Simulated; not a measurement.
**The g tensor of CoH4Cl2O2, calculated**

Wanted: g, the zero-field splitting and the hyperfine couplings of CoH4Cl2O2.

Program: an electronic-structure code. Level of theory: DFT, PBE+U, plane-wave PAW, PAW set soft_2, collinear spin, scalar-relativistic. Results are calculated unless marked as measured.

In doubt: warnings of the run leave room for a lower electronic state (step 2), so energies may not be the lowest and differences between runs may mislead; on Fe and Co compounds r2SCAN can change the orbital order between nearby geometries, unless the shell is half filled (in some of the runs), which bears on forces and vibrations.

**1. Set-up**

The structure is monoclinic, space group C2/m (No. 12). Conventional cell: a = 7.279 Å, b = 8.553 Å, c = 3.569 Å, α = 90.00°, β = 97.58°, γ = 90.00°. Nearest to Co lie 2 O at 2.03 Å and 4 Cl at 2.46 to 2.49 Å. Nearest to Cl lie 2 H at 2.39 Å and 2 Co at 2.46 to 2.49 Å. Nearest to O lie 2 H at 0.86 Å and 1 Co at 2.03 Å. H has 1 O at 0.86 Å nearest. Farther neighbours and most contacts between anions are not listed.

The structure is an entry of the Crystallography Open Database.

The primitive cell that is run holds one Co ion, whose images are parallel to it.

**2. Ground state and spin-orbit pass**

One collinear run gives the spin density, also at the nuclei; a second pass then couples the two spin channels by spin-orbit coupling for several directions of the moment, which gives orbital moments and direction energies. U = 4 eV on Co is meant to offset the tendency of semilocal functionals to spread the spin.

Input file input.yaml:

```yaml
crystal:
  lattice:
    - [3.63945, -4.27665, 0.0]
    - [3.63945, 4.27665, 0.0]
    - [-0.4707353917, 0.0, 3.5374163101]
  atoms:
    - { symbol: Co, position: [0.0, 0.0, 0.0], spin: 3.0 }
    - { symbol: Cl, position: [0.7627, 0.7627, 0.4418] }
    - { symbol: Cl, position: [0.2373, 0.2373, 0.5582] }
    - { symbol: O, position: [0.2378, 0.7622, 0.0] }
    - { symbol: O, position: [0.7622, 0.2378, 0.0] }
    - { symbol: H, position: [0.36, 0.76, 0.16] }
    - { symbol: H, position: [0.24, 0.64, 0.84] }
    - { symbol: H, position: [0.64, 0.24, 0.84] }
    - { symbol: H, position: [0.76, 0.36, 0.16] }
magnetization:
  spin_polarized: true
kpoints:
  mp_grid: { grid: [3, 3, 5] }
scf:
  lower_state_search: "off"
  occupations: { method: fermi_dirac, width: 0.01 }
hamiltonian:
  xc: pbe
  hubbard: [{ species: Co, l: d, u_eff: 4 }]
output:
  efg:
    contact_densities: true
    quadrupole_moments_barn: { Co: 0.42, Cl: -0.08112, O: -0.02558, H: 0.00285783 }
  forces: true
  eigenstates:
    nscf_kmesh: { grid: [3, 3, 5] }
    top_band: c58
    magnetocrystalline_anisotropy:
      directions:
# [... lines on directions and stored grids left out ...]
```

Launch:

```bash
> dft run input.yaml --threads 2 --pin off --max-ram 5120MiB --backend cpu --events-out ev --progress --plain --runs-dir out
```

Numbers of over 12 decimals in the logs are rounded to 6 here.

The log of the run:

```text
[...]
Engine: dft, x86_64-unknown-linux-gnu
Pseudopotentials: kind: paw
Pseudopotential: Co, paw, valence charge 17, recommended cutoff 420 eV (normal), Co.paw
Pseudopotential: Cl, paw, valence charge 7, recommended cutoff 420 eV (normal), Cl.paw
Pseudopotential: O, paw, valence charge 6, recommended cutoff 420 eV (normal), O.paw
Pseudopotential: H, paw, valence charge 1, recommended cutoff 420 eV (normal), H.paw
Functional definition: PBE
  parameter kappa = 0.804
  parameter beta = 0.066725
  exchange = pbe_x(kappa = kappa, mu = beta*pi^2/3)
  correlation = pbe_c(beta = beta)
Crystal: 9 atoms, lattice volume = 110.117 Å³
Basis set: ecut = 420 eV, 2147 PW (Γ), exchange–correlation on 80×80×48 points (8 copies of the dense FFT grid, shifted against one another)
Bands: 34, of which v1, the nominal top of the filled ones, is band 24 counted from 1 (23 counted from 0)
Symmetry: 4 space group operations
Space group: C2/m (ITA 12), of the structure as read, at distance tolerance 4.8e-5 Å
Magnetic group: BNS 12.58 (UNI 65), of the structure as read, at distance tolerance 4.8e-5 Å
k-points: 16 of 45
Non-local potential: Co, projectors of the file, l = 0: 3, l = 1: 2, l = 2: 3, l = 3: 1
Non-local potential: Cl, projectors of the file, l = 0: 2, l = 1: 2, l = 2: 2
Non-local potential: O, projectors of the file, l = 0: 2, l = 1: 2, l = 2: 1
Non-local potential: H, projectors of the file, l = 0: 2, l = 1: 1
PAW form: soft (Blöchl's): semilocal exchange-correlation on the pseudo side does not see the compensation charge
PAW one-centre angular grid: Co, 590 points (default); XC on 64 Gauss nodes
PAW one-centre angular grid: Cl, 110 points (default); XC on 64 Gauss nodes
PAW one-centre angular grid: O, 110 points (default); XC on 64 Gauss nodes
PAW one-centre angular grid: H, 110 points (default); XC on 64 Gauss nodes
Initial density: superposition of atomic densities (chi_scale 0.1, normalization cell, long waves kept (reshape's long-wave potential 0.18 eV rms))
Starting moments: Σ|m| = 3 μB on 1 of 9 sites
Initial wavefunctions: pseudopotential atomic-orbital guess
Functional: x = pbe(κ = 0.804, μ = 0.219515), c = pbe(β = 0.066725)
SCF iter   1: F=—  HF=-8506.209162 eV  |F-HF|=—  |Δ(HF+E_count)|=         —  Δρ=3.26e-1 (↑8.70e-2 ↓3.26e-1)  dr2=1.73e2  dr2_m=1.62e1  M=0.189 μB ∫|m|=0.221 μB  β_m=0.30  ethr=3.10e-3  ⟨swp⟩=6.5  Hψ=5339  notcnv=0
preconditioner: auto → Kerker (q_TF=auto, 2.367 Å⁻¹)  [metal: Δε(μ)=0.004 eV  Ē_g=15.082 eV  σ=0.010 eV  W_gap=0.11  n_scr=28 (ndim 8)  ℏωp=20.9 eV  f_vac=0.014  D(μ)=11.12/eV (n_scr^D=148)]
spin=Collinear: Kerker preconditioning applied to the charge; magnetization (m = ρ↑ − ρ↓) channel mixes plain (no charge-response kernel on spin).
SCF iter   2: F=—  HF=-8484.119787 eV  |F-HF|=—  |Δ(HF+E_count)|=    2.21e1  Δρ=6.11e-2 (↑5.88e-2 ↓6.11e-2)  dr2=7.35e0  dr2_m=4.81e-1  M=3.000 μB ∫|m|=3.019 μB  β_m=0.30  ethr=3.10e-3  ⟨swp⟩=4.0  Hψ=3032  notcnv=0  defer=119
preconditioner: auto → Resta (q_TF=auto, 2.367 Å⁻¹)  ε∞=3.5  [insulator: Δε(μ)=0.120 eV  Ē_g=13.264 eV  σ=0.010 eV  W_gap=0.99  n_scr=28 (ndim 8)  ℏωp=20.9 eV  f_vac=0.000  D(μ)=0.06/eV (n_scr^D=0)  ε∞_Penn≈3.5]
spin=Collinear: Resta preconditioning applied to the charge; magnetization (m = ρ↑ − ρ↓) channel mixes plain (no charge-response kernel on spin).
SCF iter   3: F=—  HF=-8482.854045 eV  |F-HF|=—  |Δ(HF+E_count)|=    1.27e0  Δρ=4.00e-2 (↑3.01e-2 ↓4.00e-2)  dr2=2.87e0  dr2_m=3.04e-1  M=3.000 μB ∫|m|=3.018 μB  β_m=0.30  ethr=3.10e-3  ⟨swp⟩=2.8  Hψ=2363  notcnv=0  defer=131
Mixer restart at iter 3: flushing history
spin-set hold released at iteration 3 (the charge has settled, or the pull on large starting moments outlasts its swing): the magnetisation degrees of freedom join the quasi-Newton model from the next iteration; the mixer history was flushed
SCF iter   4: F=—  HF=-8482.927857 eV  |F-HF|=—  |Δ(HF+E_count)|=   7.38e-2  Δρ=2.89e-2 (↑1.89e-2 ↓2.89e-2)  dr2=1.36e0  dr2_m=1.38e-1  M=3.000 μB ∫|m|=3.021 μB  β_m=0.62  ethr=3.10e-3  ⟨swp⟩=2.0  Hψ=1756  notcnv=0  defer=164
SCF iter   5: F=—  HF=-8483.640996 eV  |F-HF|=—  |Δ(HF+E_count)|=   7.13e-1  Δρ=1.39e-2 (↑6.04e-3 ↓1.39e-2)  dr2=2.82e-1  dr2_m=1.97e-2  M=3.000 μB ∫|m|=3.034 μB  β_m=0.73  ethr=2.88e-3  ⟨swp⟩=3.2  Hψ=1990  notcnv=0  defer=164
SCF iter   6: F=—  HF=-8483.666379 eV  |F-HF|=—  |Δ(HF+E_count)|=   2.54e-2  Δρ=6.12e-3 (↑6.12e-3 ↓4.21e-3)  dr2=5.17e-2  dr2_m=1.52e-3  M=3.000 μB ∫|m|=3.029 μB  β_m=0.69  ethr=5.99e-4  ⟨swp⟩=3.0  Hψ=2351  notcnv=0  defer=168
SCF iter   7: F=—  HF=-8483.653343 eV  |F-HF|=—  |Δ(HF+E_count)|=   1.30e-2  Δρ=2.50e-3 (↑2.50e-3 ↓1.94e-3)  dr2=1.03e-2  dr2_m=4.74e-4  M=3.000 μB ∫|m|=3.030 μB  β_m=0.71  ethr=1.10e-4  ⟨swp⟩=2.2  Hψ=1798  notcnv=0  defer=168
SCF iter   8: F=—  HF=-8483.652914 eV  |F-HF|=—  |Δ(HF+E_count)|=   4.29e-4  Δρ=9.51e-4 (↑9.51e-4 ↓8.77e-4)  dr2=1.47e-3  dr2_m=1.35e-4  M=3.000 μB ∫|m|=3.029 μB  β_m=0.86  ethr=2.18e-5  ⟨swp⟩=2.3  Hψ=1785  notcnv=0  defer=168
SCF iter   9: F=—  HF=-8483.654880 eV  |F-HF|=—  |Δ(HF+E_count)|=   1.97e-3  Δρ=6.33e-4 (↑1.92e-4 ↓6.33e-4)  dr2=2.15e-4  dr2_m=8.89e-5  M=3.000 μB ∫|m|=3.029 μB  β_m=0.93  ethr=3.13e-6  ⟨swp⟩=2.1  Hψ=1979  notcnv=0  defer=168
[...]
SCF iter  35: F=—  HF=-8483.639440 eV  |F-HF|=—  |Δ(HF+E_count)|=   9.01e-5  Δρ=1.70e-4 (↑1.67e-5 ↓1.70e-4)  dr2=7.27e-6  dr2_m=7.17e-6  M=3.000 μB ∫|m|=3.028 μB  β_m=0.99  ethr=2.97e-8  ⟨swp⟩=2.0  Hψ=1552  notcnv=0  defer=165
SCF iter  36: F=—  HF=-8483.639441 eV  |F-HF|=—  |Δ(HF+E_count)|=   7.48e-7  Δρ=1.63e-4 (↑1.37e-5 ↓1.63e-4)  dr2=6.60e-6  dr2_m=6.62e-6  M=3.000 μB ∫|m|=3.028 μB  β_m=0.99  ethr=1.55e-8  ⟨swp⟩=1.0  Hψ=924  notcnv=0  defer=165
SCF iter  37: F=—  HF=-8483.639543 eV  |F-HF|=—  |Δ(HF+E_count)|=   1.03e-4  Δρ=1.14e-4 (↑2.34e-5 ↓1.14e-4)  dr2=3.85e-6  dr2_m=3.14e-6  M=3.000 μB ∫|m|=3.028 μB  β_m=0.18  ethr=1.41e-8  ⟨swp⟩=2.5  Hψ=1694  notcnv=0  defer=165
SCF iter  38: F=—  HF=-8483.639493 eV  |F-HF|=—  |Δ(HF+E_count)|=   5.00e-5  Δρ=1.01e-4 (↑1.89e-5 ↓1.01e-4)  dr2=2.62e-6  dr2_m=2.51e-6  M=3.000 μB ∫|m|=3.028 μB  β_m=0.29  ethr=8.18e-9  ⟨swp⟩=2.4  Hψ=1706  notcnv=0  defer=165
SCF iter  39: F=—  HF=-8483.639313 eV  |F-HF|=—  |Δ(HF+E_count)|=   1.81e-4  Δρ=7.47e-5 (↑8.37e-6 ↓7.47e-5)  dr2=1.44e-6  dr2_m=1.38e-6  M=3.000 μB ∫|m|=3.028 μB  β_m=0.49  ethr=5.58e-9  ⟨swp⟩=3.2  Hψ=2203  notcnv=0  defer=165
SCF iter  40: F=—  HF=-8483.639144 eV  |F-HF|=—  |Δ(HF+E_count)|=   1.69e-4  Δρ=5.83e-5 (↑3.57e-6 ↓5.83e-5)  dr2=9.22e-7  dr2_m=8.56e-7  M=3.000 μB ∫|m|=3.028 μB  β_m=0.77  ethr=3.06e-9  ⟨swp⟩=4.0  Hψ=2697  notcnv=0  defer=165
SCF iter  41: F=—  HF=-8483.639120 eV  |F-HF|=—  |Δ(HF+E_count)|=   2.40e-5  Δρ=2.11e-5 (↑4.83e-6 ↓2.11e-5)  dr2=1.28e-7  dr2_m=1.12e-7  M=3.000 μB ∫|m|=3.028 μB  β_m=0.89  ethr=1.96e-9  ⟨swp⟩=3.2  Hψ=2157  notcnv=0  defer=165
SCF iter  42: F=—  HF=-8483.639116 eV  |F-HF|=—  |Δ(HF+E_count)|=   3.63e-6  Δρ=1.00e-5 (↑3.22e-6 ↓1.00e-5)  dr2=5.01e-8  dr2_m=2.18e-8  M=3.000 μB ∫|m|=3.028 μB  β_m=0.94  ethr=2.13e-10  ⟨swp⟩=18.2  Hψ=10041  notcnv=0
SCF iter  43: F=—  HF=-8483.639116 eV  |F-HF|=—  |Δ(HF+E_count)|=   1.43e-8  Δρ=9.81e-6 (↑4.50e-7 ↓9.81e-6)  dr2=2.35e-8  dr2_m=2.42e-8  M=3.000 μB ∫|m|=3.028 μB  β_m=0.97  ethr=1.07e-10  ⟨swp⟩=10.0  Hψ=6894  notcnv=0
SCF iter  44: F=-8483.639116 eV  HF=-8483.639116 eV  |F-HF|=3.71e-9  |Δ(HF+E_count)|=   1.27e-8  Δρ=2.37e-6 (↑5.70e-7 ↓2.37e-6)  dr2=2.28e-9  dr2_m=1.32e-9  M=3.000 μB ∫|m|=3.028 μB  ethr=5.00e-11  ⟨swp⟩=8.7  Hψ=5985  notcnv=0
The SCF converged. Along the directions that its mixing steps explored, a Ritz value of the dielectric operator 1 − χ₀K read negative at each of the last 4 readings (its real part and the size of its imaginary part sum to between -0.042 and -0.041).
SCF 1 converged in 44 iterations: F = -8483.639116 eV  dr2 = 2.28e-9
  greatest PAW one-centre occupation: 1.003 electrons in one spin orbital (limit 2), on the Co atom at site 0 (counted from 0), in its partial waves of l = 1
NSCF: frozen V_eff on 16 k-points
Magnetocrystalline anisotropy: 0 of 16 k-points coupled
Magnetocrystalline anisotropy: 16 of 16 k-points coupled
No search for a lower state was made along the close's negative reading: the deck asks for none (scf.lower_state_search: off) (following: asked_to_warn; scf.lower_state_search in the input reference).
SCF converged after 44 iterations
Magnetization: 3.0000 μB (25.0000 up, 22.0000 down)
Absolute magnetization: 3.0282 μB (∫|ρ↑−ρ↓|, with the PAW one-centre terms)
Spin contamination: 0.0038 ħ² per cell (⟨S²⟩ above its minimum at these occupations)
Per-site moments (μB) at R_I (Å): [(2.547849, 0.839015), (0.071158, 0.986825), (0.071158, 0.986825), (0.012322, 0.353405), (0.012322, 0.353405), (0.000455025, 0.353405), (0.000455025, 0.353405), (0.000455025, 0.353405), (0.000455025, 0.353405)]
Free energy (F): -8483.639116 eV
Harris-Foulkes:  -8483.639116 eV  (|F-HF|=3.71e-9)
Internal energy: -8483.639116 eV  (E = F + TS)
E sigma→0 (E₀):  -8483.639116 eV
Fermi energy:    3.784930 eV
[...]
--- Forces (eV/Å), atoms counted from 1 ---
  atom   1  Co     0.00000000     0.00000000     0.00000000
  atom   2  Cl    -0.04212287     0.00000000    -0.10876410
  atom   3  Cl     0.04212287     0.00000000     0.10876410
  atom   4  O      0.00000000     9.15029730     0.00000000
  atom   5  O      0.00000000    -9.15029730     0.00000000
  atom   6  H      4.02953377    -4.69807892     6.02075733
  atom   7  H     -4.02953377    -4.69807892    -6.02075733
  atom   8  H     -4.02953377     4.69807892    -6.02075733
  atom   9  H      4.02953377     4.69807892     6.02075733
  max |Σ_I F_I| component: 1.78e-15 eV/Å
--- PAW observables at the nuclei: V_zz in 10²¹ V/m², potentials from the cell's mean, atoms counted from 1 ---
  atom   1  Co V_zz =   -23.424203   η = 0.1826   by run symmetry: allowed   C_q = -237.8858 MHz
            electrostatic potential = -3376.908029 V   contact ρ = 114673.185336 e/Å³   contact ρ_s (e/Å³): all electrons -3.091149, valence +3.826035
  atom   2  Cl V_zz =    -6.908192   η = 0.0900   by run symmetry: allowed   C_q = +13.5502 MHz
            electrostatic potential = -1773.004515 V   contact ρ = 24094.313282 e/Å³   contact ρ_s (e/Å³): all electrons +0.733844, valence +0.752653
  atom   3  Cl V_zz =    -6.908192   η = 0.0900   by run symmetry: allowed   C_q = +13.5502 MHz
            electrostatic potential = -1773.004515 V   contact ρ = 24094.313282 e/Å³   contact ρ_s (e/Å³): all electrons +0.733844, valence +0.752653
  atom   4  O  V_zz =   -14.474407   η = 0.4586   by run symmetry: allowed   C_q = +8.9527 MHz
            electrostatic potential = -616.976371 V   contact ρ = 2152.732887 e/Å³   contact ρ_s (e/Å³): all electrons +0.657713, valence +0.693163
  atom   5  O  V_zz =   -14.474407   η = 0.4586   by run symmetry: allowed   C_q = +8.9527 MHz
            electrostatic potential = -616.976371 V   contact ρ = 2152.732887 e/Å³   contact ρ_s (e/Å³): all electrons +0.657713, valence +0.693163
[...]
atom   9  H  V_zz =    +9.097521   η = 0.0912   by run symmetry: allowed   C_q = +0.6287 MHz
            electrostatic potential = -35.231429 V   contact ρ = 3.872826 e/Å³   contact ρ_s (e/Å³): all electrons +0.002928, valence +0.002898
--- Band table (eV; the first three rows and the last of 32) ---
[...]
Occupation matrices written to <dir>
```

Elapsed: 52 s, on 2 threads of Intel Xeon Platinum 8488C (Sapphire Rapids), shared host; peak memory 0.6 GiB; 97 s of CPU time.

The cell carries 3.00 μB, S = 3/2 on each ion. Co (atom 1) has 2 O + 4 Cl at 2.03 to 2.49 Å round it and 2.55 μB in its sphere.

Energies and orbital moments by direction:

```csv
direction,energy (meV),orbital moment (μB),on atom 1 (μB)
[1 0 0],0.0000,0.1616,0.1610
[0 1 0],-1.8117,0.2464,0.2488
[0 0 1],1.1760,0.0874,0.0863
[1 1 0],-0.9045,0.2038,0.2047
[1 0 1],2.7604,0.0238,0.0214
[0 1 1],-0.3276,0.1670,0.1677
[1 1 1],1.2169,0.0982,0.0974
```

With g(n) = 2.0023 + L(n)/S, L and S summed over the cell's ions (S = 3/2), fitted to a symmetric tensor and averaged over the point group, the principal values are:

```csv
g,axis x,axis y,axis z
2.0138,0.57,0.00,0.82
2.1568,0.82,0.00,-0.57
2.1665,0.00,1.00,0.00
```

The direction energies per ion, fitted to a tensor and divided by S(S − 1/2), give D = +24.6 cm⁻¹ (+736 GHz), E = +0.414 cm⁻¹ (+12.4 GHz).

Isotropic hyperfine couplings from the spin density at the nuclei:

```csv
atom,nucleus,atoms with this value,A_iso (MHz)
1,⁵⁹Co,1,-161.3
4,¹⁷O,2,-19.7
2,³⁵Cl,2,15.9
6,¹H,4,0.6
```

The ion's own value rests on core polarisation and comes out too small in this program at this level.

**3. The ladder**

No level is known beforehand to be right for these quantities, so the functional, U and numerical settings are varied. All functionals run on PAW datasets made for PBE.

Times are on 2 threads of Intel Xeon Platinum 8488C (Sapphire Rapids), shared host.

```csv
run,mesh,time,moment (μB),g₁,g₂,g₃,D (MHz),A_iso ⁵⁹Co (MHz),A_iso ¹⁷O (MHz)
PBE+U Co 4 eV,3×3×5,52 s,3.00,2.0138,2.1568,2.1665,7.4e5,-161.3,-19.7
PBE,3×3×5,38 s,3.00,2.0565,2.1311,2.1365,5.0e5,-161.7,-23.2
r2SCAN,3×3×5,41 s,3.00,2.0418,2.0650,2.0688,2.0e5,-138.2,-21.6
"PBE+U Co 4 eV, cutoff 350 eV",3×3×5,49 s,3.00,2.0753,2.1314,2.1356,3.0e5,-158.6,-17.8
PBEsol+U Co 4 eV,3×3×5,67 s,3.00,2.0800,2.1768,2.1778,4.2e5,-166.8,-18.2
```

**4. A run with a fault**

One setting is now spoilt on purpose, to see whether the program objects and how far the results move.

input.yaml: that of step 2 with these lines changed.

```diff
@@ -21,3 +21,3 @@
   lower_state_search: "off"
-  occupations: { method: fermi_dirac, width: 0.01 }
+  occupations: { method: fermi_dirac, width: 0.4 }
 hamiltonian:
```

The log of the run:

```text
[...]
band count auto-derived: 38 (N_el = 47.0; filled up to band 24; 34 by the electrons, moments and atoms)
[...]
Crystal: 9 atoms, lattice volume = 110.117 Å³
Basis set: ecut = 420 eV, 2147 PW (Γ), exchange–correlation on 80×80×48 points (8 copies of the dense FFT grid, shifted against one another)
Bands: 38, of which v1, the nominal top of the filled ones, is band 24 counted from 1 (23 counted from 0)
[... 1 set-up line as in the run before ...]
[...]
k-points: 16 of 45
[...]
Starting moments: Σ|m| = 3 μB on 1 of 9 sites
[...]
SCF iter   1: F=—  HF=-8507.616200 eV  |F-HF|=—  |Δ(HF+E_count)|=         —  Δρ=3.27e-1 (↑8.67e-2 ↓3.27e-1)  dr2=1.73e2  dr2_m=1.63e1  M=0.149 μB ∫|m|=0.173 μB  β_m=0.30  ethr=3.10e-3  ⟨swp⟩=7.8  Hψ=6273  notcnv=0
[...]
--- Forces (eV/Å), atoms counted from 1 ---
  atom   1  Co     0.00000000     0.00000000     0.00000000
  atom   2  Cl    -0.02397417     0.00000000     0.01256355
  atom   3  Cl     0.02397417     0.00000000    -0.01256355
  atom   4  O      0.00000000     9.02156220     0.00000000
  atom   5  O      0.00000000    -9.02156220     0.00000000
  atom   6  H      3.95459465    -4.70119903     6.04967705
  atom   7  H     -3.95459465    -4.70119903    -6.04967705
  atom   8  H     -3.95459465     4.70119903    -6.04967705
  atom   9  H      3.95459465     4.70119903     6.04967705
  max |Σ_I F_I| component: 8.88e-16 eV/Å
[...]
atom   1  Co V_zz =   -13.685853   η = 0.0455   by run symmetry: allowed   C_q = -138.9874 MHz
[...]
atom   2  Cl V_zz =    -6.814069   η = 0.2501   by run symmetry: allowed   C_q = +13.3656 MHz
[...]
atom   3  Cl V_zz =    -6.814069   η = 0.2501   by run symmetry: allowed   C_q = +13.3656 MHz
[...]
--- Band table (eV; the first three rows and the last of 32) ---
[...]
Occupation matrices written to <dir>
[key lines of the parts left out:]
SCF converged after 39 iterations
Magnetization: 2.9623 μB (24.9812 up, 22.0188 down)
Free energy (F): -8483.715799 eV
Fermi energy:    3.819120 eV
```

Run time: 80 s. Hardware: 2 threads; peak memory 0.56 GiB.

The run ends without an error, and it is unsound (the smearing spills electrons over the gap and shrinks the moment): g averages 2.1167 against 2.1124 and A_iso on Co (atom 1) is -158.9 MHz against -161.3. The fix: use a width of about 0.01 eV.

**5. Results**

```yaml
spin: S = 3/2 on Co (as for Co²⁺ high-spin d⁷), 2 O + 4 Cl at 2.03 to 2.49 Å
g: 2.0138, 2.1568, 2.1665
d: +24.6 cm⁻¹ (+736 GHz)
e: +0.414 cm⁻¹ (+12.4 GHz)
a_iso_on_co_atom_1: -161.3 MHz (⁵⁹Co)
a_iso_on_o_atom_4: -19.7 MHz (¹⁷O)
a_iso_on_cl_atom_2: 15.9 MHz (³⁵Cl)
a_iso_on_h_atom_6: 0.6 MHz (¹H)
```

As a paramagnet of local spins, CoH4Cl2O2 has S = 3/2 on each ion and g = 2.0138, 2.1568, 2.1665, with D = +24.6 cm⁻¹ (+736 GHz) (PBE+U Co 4 eV); the run puts the contact coupling on Co at -161 MHz. The shift is positive: in a shell more than half full the orbital moment adds to the spin. D > 0: the spin prefers the plane across the main axis. The mean g shift is +0.106 at U = 0 eV and +0.110 at U = 4 eV. The run with cutoff 350 eV moves g by 0.0615. Over the levels the principal g values move by up to 0.1118. Over the levels whose D holds up it spans +6.76 cm⁻¹ (+203 GHz) to +24.6 cm⁻¹ (+736 GHz). Forces of up to 9.2 eV/Å remain on the given positions, so the site's shape, and with it g and the couplings, may be off. Orbital moments are counted in the atomic spheres alone, and such calculations usually give late ions like this one too small a g shift. The contact coupling of a d ion comes from core polarisation, which the runs underestimate, at times by more than half, by the functional and perhaps by the program's treatment of the core; the orbital part of the hyperfine coupling isn't included. Octahedral Co²⁺ has an unquenched orbital moment; its EPR is read with an effective spin 1/2, which this calculation doesn't give. The parallel pattern is a device, not a claim about the crystal's order. In it the couplings also hold the fields sent by neighbouring ions, which cancel in part in other patterns, so they aren't those of a dilute ion. In a concentrated magnet the direction energies also hold anisotropic exchange.

[Logs are printed without paths, hosts, clocks, repeated set-up lines and the standing remarks that a program may print on its own settings, such as how far it seeks lower states.]

[Hosts, paths, dates, database ids (printed as entryN), source tags and the programs' standing remarks are cut or masked in the printed files.]

[A later check with an all-electron program, on Mn²⁺ in one crystal, gave about the same coupling, so for Mn the shortfall against experiment is probably not the program's treatment of the core; other ions were not checked so.]
